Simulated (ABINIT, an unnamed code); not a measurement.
Planning a run of ABINIT 10.8.3.22 (patched build) on MgS (F-43m). The input:

```
acell 3*1.0 Angstrom
rprim 
  -0.000000000000 2.833120046800 2.833120046800
  2.833120046800 -0.000000000000 2.833120046800
  2.833120046800 2.833120046800 -0.000000000000
ntypat 2
znucl 12 16
natom 2
typat 1 2
xred 
  0.000000000000 0.000000000000 0.000000000000
  0.750000000000 0.750000000000 0.750000000000
pp_dirpath "pseudos"
pseudos "Mg.upf, S.upf"
ecut 38
ngkpt 4 4 4
nshiftk 1
shiftk 0 0 0
kptopt 1
chksymbreak 0
istwfk *1
occopt 1
irdwfk 1
optdriver 4
nband 81
gwcalctyp 0
ecutsigx 38
symsigma 1
nkptgw 1
kptgw 
  0.0000000000 0.0000000000 0.0000000000
bdgw 
  6 12
ecuteps 6.5
irdscr 1
ppmodel 1
indata_prefix "in"
outdata_prefix "out"
tmpdata_prefix "tmp"
```

```sh
abinit run.abi > log
```

**Question.** How long will it take on 1 MPI rank of Arm Neoverse V1, shared host, and how much memory?

It took 18 s; on shared hardware allow 8.8 s to 35 s. Peak host memory was 0.4 GiB.

[Paths, hosts, dates, memory and timing lines, banners, echoed tables and standing remarks are left out of the program output.]

[Logs are printed without paths, hosts, clocks, repeated set-up lines and the standing remarks that a program may print on its own settings, such as how far it seeks lower states.]

[Runs of the session that timed out or met a known fault of the program may be left out.]

[Hosts, paths, dates, database ids (printed as entryN), source tags and the programs' standing remarks are cut or masked in the printed files.]

[G0W0 gaps are taken among the corrected bands and points alone; a level outside them can change the order at an edge.]

[Where the unnamed code stands beside ABINIT at settings called matched, ABINIT's density can come from a denser mesh and the files from another edition; pairs whose starting gaps differed by over 0.03 eV were left out, so agreement reads better than it is.]
